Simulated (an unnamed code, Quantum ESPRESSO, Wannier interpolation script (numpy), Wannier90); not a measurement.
# NbH: Hall conductivities by two programs, part 2 of 2

Aim: run one cell of NbH through two programs and see how far the Hall conductivities agree.

unnamed code, and Quantum ESPRESSO with Wannier90; PBE, plane waves, spinors with spin–orbit coupling; Wannier interpolation.

So far. Step 4 (Berry-phase sums): On the meshes from coarse to fine the spin Hall component z:xy at 100 K reads -366, -369 and -370 (hbar/e) S/cm. The last step changes it by under 1 %, so at the Fermi energy the sum has settled for this model. Step 5 (Self-consistent run, Quantum ESPRESSO): The run, held to time reversal, converged; its Fermi energy lies at 17.10 eV on this program's zero.

**9. Sums over the zone**

Level of this step: Wannier interpolation of PBE plane-wave DFT on spinors with spin-orbit coupling, PseudoDojo norm-conserving fully relativistic potentials; rigid bands, intrinsic parts (Wannier interpolation script (numpy)).

The same sums are made on Wannier90's model.

A script takes Wannier90's subspace and gauge as they are, with no iterations of its own, and reads the exact spin matrices. Pairs of states closer than 0.02 eV are damped in the spin and orbital sums (the key broadening serves the optics alone). Meshes are rounded to multiples of the Wannier mesh, and the results are averaged over the point group, which imposes its zeros and equalities. The key l_leaves_out drops the listed p shells from the orbital operator. 

berry.in

```
seed = w
model = wannier90
reduce_mesh = true
fermi_energy = 17.09861
temperature = 100
threads = 2
electrons = 6
meshes = 30 30 30  72 72 72  102 102 102
outer_window = 7.32 53.48
frozen_window = 7.32 20.1
l_leaves_out = 2  # p shells of the metals
broadening = 0.1
```

Command:

```
python berry.py berry.in
```

Log:

```text
Wannier interpolation of Berry-phase quantities

 bands 42, functions 20, k-points 216 (6 6 6), neighbours 12
 states in the outer window: 36 to 40; frozen: 4 to 12
 subspace: Omega_I = 19.3593 A^2 [...]; least singular value of the projections 5.74e-02; [...]; share on the trial orbitals 0.9761
 total spread 32.6621 A^2
   n      centre (A)                     spread (A^2)
   1    0.0000    0.0000    0.0000     2.4117
   2    0.0000    0.0000    0.0000     2.4117
   3    0.0000    0.0000    0.0000     2.7401
   4    0.0000    0.0000    0.0000     2.7401
   5    0.0000    0.0000    0.0000     2.5074
   6    0.0000    0.0000    0.0000     2.5074
[...]
sums are averaged over 32 operations of the point group (16 with time reversal)
 Fermi level of the model for 6 electrons at 100 K: 17.1345 eV (+36 meV from the typed one)
 model ready after 8 s

 anomalous Hall conductivity at the Fermi level (S/cm)
   mesh            T = 0: yz          zx          xy    |  T: yz          zx          xy       seconds   points summed
   30   30   30          0.0         0.0         0.0  |         0.0         0.0         0.0       7.9     27000
   72   72   72          0.0         0.0         0.0  |         0.0         0.0         0.0      10.5     35208
  102  102  102          0.0         0.0         0.0  |         0.0         0.0         0.0      25.4     87480
 mesh 30 30 30: spin Hall z:xy x:yz y:zx    -368.6    -584.0    -621.1; orbital    3607.3    3903.3    4731.1; Nernst   0.000   0.000   0.000
 mesh 72 72 72: spin Hall z:xy x:yz y:zx    -367.8    -593.4    -628.4; orbital    3605.9    3902.5    4727.2; Nernst   0.000   0.000   0.000
 mesh 102 102 102: spin Hall z:xy x:yz y:zx    -371.4    -597.9    -634.2; orbital    3599.3    3902.2    4726.2; Nernst   0.000   0.000   0.000
 largest part removed by the averaging on the shifted mesh 30 30 30 (noise of model and mesh): ahc 0, shc 18, ohc 103

 at the Fermi level, T = 100 K: states below 6.001, density of states 1.247 /eV a cell
[...]
plasma energies xx yy zz (eV):    6.533    6.533    5.701
[...]
spin Hall conductivity ((hbar/e) S/cm); rows current, columns field
   x         0.0        0.0        0.0
             0.0        0.0     -597.9
             0.0      634.2        0.0
   y         0.0        0.0      597.9
             0.0        0.0        0.0
          -634.2        0.0        0.0
   z         0.0     -371.4        0.0
           371.4        0.0        0.0
             0.0        0.0        0.0
 orbital (atom-centred) Hall conductivity ((hbar/e) S/cm); rows current, columns field
   x         0.0        0.0        0.0
             0.0        0.0     3902.2
             0.0    -4726.2        0.0
   y         0.0        0.0    -3902.2
             0.0        0.0        0.0
          4726.2        0.0        0.0
   z         0.0     3599.3        0.0
         -3599.3        0.0        0.0
             0.0        0.0        0.0
[...]
done after 51 s
```

Wall time 52 s (2 threads of Arm Neoverse V2, shared host); peak memory 0.4 GiB.

Counting electrons on the dense mesh moves the Fermi energy by +36 meV from the typed one; the mesh and smearing of the self-consistent run and the miss of the model all enter. All sums of the script use the moved value.

The model follows the run's bands within 1.5 eV of the Fermi energy to 18 meV r.m.s. and 73 meV at worst, inside the 50 and 400 meV that were set as limits.

On the meshes from coarse to fine the spin Hall component z:xy at 100 K reads -369, -368 and -371 (hbar/e) S/cm. The last step changes it by under 1 %, so at the Fermi energy the sum has settled for this model.

**10. Side by side**

Potentials: PAW in the unnamed code, norm-conserving in Quantum ESPRESSO. Cutoffs 420 and 761.9 eV, self-consistent meshes 9×9×9 and 9×9×9, smearing 0.05 and 0.136 eV.

```csv
quantity,unnamed code,Quantum ESPRESSO
spin Hall conductivity ((hbar/e) S/cm),-370,-371
"miss along the path near the Fermi energy, r.m.s. (eV)",0.01241,0.0175
```

The runs together, line y:zx. Spin Hall conductivity, y:zx against shift of the Fermi energy, zero at the neutral filling; values in (hbar/e) S/cm:

```csv
shift of the Fermi energy (eV),unnamed code,Quantum ESPRESSO
-1.50,-91.7,-91
-1.35,-159,-156
-1.20,-91.6,-91.8
-1.05,-113,-113
-0.95,-139,-138
-0.80,-207,-205
-0.65,-479,-465
-0.50,-749,-742
-0.35,-874,-897
-0.20,-865,-838
-0.05,-705,-713
0.00,-612,-634
0.05,-510,-534
0.20,-378,-392
0.35,-276,-281
0.50,-227,-210
0.65,-214,-222
0.80,-195,-201
0.95,-139,-130
1.05,-116,-112
1.20,-120,-118
1.35,-225,-257
1.50,-237,-217
```

**11. A check by hand**

The volume an atom is 10.25 Å³, and its cube root, d = 2.17 Å, serves as a length scale. One conductance quantum over that length gives (e²/h)/d = 3.874×10⁻⁵ S / 2.17×10⁻⁸ cm = 1785 S/cm. The computed -371 (ħ/e) × S/cm is -0.21 of that. For a sample with a resistivity of 50 μΩ cm (σ = 2×10⁴ S/cm, a value assumed for the example) the spin Hall angle, θ = (2e/ħ) σ_s/σ, would be 2 × -371/20000 = -3.7 %; authors who leave out the factor 2 quote half of that.

**12. Results**

```json
{
 "spin Hall conductivity, the unnamed code": "-370 (hbar/e) S/cm",
 "spin Hall conductivity, Quantum ESPRESSO": "-371 (hbar/e) S/cm"
}
```

**Reading.** The spin Hall conductivities, -370 and -371, differ by 0.27 % of the larger. Over the scan the two curves (y:zx) lie furthest apart at a shift of 1.35 eV (-225 against -257), which is 3.5 % of the larger curve's peak; it is a single point of the scan and may be an artefact of the mesh. Both models are summed by one script on like meshes, so this tests the states and the Wannier functions, not the sum. The spin operators differ too: projected for the unnamed code, exact for Quantum ESPRESSO. postw90, at 0 K, on coarse meshes and at the typed Fermi energy (-36 meV from the one used above), gives a spin Hall component z:xy of -402 on 24×24×24; sums at 0 K on such meshes scatter, so these are rough checks. The orbital Hall values in the logs, 3730 and 3599, rest on different operators (the key l_leaves_out is set in one alone) and can't be compared. Only the intrinsic part is computed; wherever there are carriers, scattering adds side-jump and skew parts of either sign. The cell comes from a database of computed structures and need not be a phase that has been made.

[Logs and program files are shortened in this print: banners, set-up blocks, solver, clock and traceback lines can be left out without a mark of their own.]

[Logs are printed without paths, hosts, clocks, repeated set-up lines and the standing remarks that a program may print on its own settings, such as how far it seeks lower states.]

[Hosts, paths, dates, database ids (printed as entryN), source tags and the programs' standing remarks are cut or masked in the printed files.]

[Where a cell is said to come from a database of computed structures, the database is the Materials Project.]

[Lattice constants of own cells that a recipe calls measured were typed without a cited source.]

[This study's Quantum ESPRESSO runs used version 7.5.]
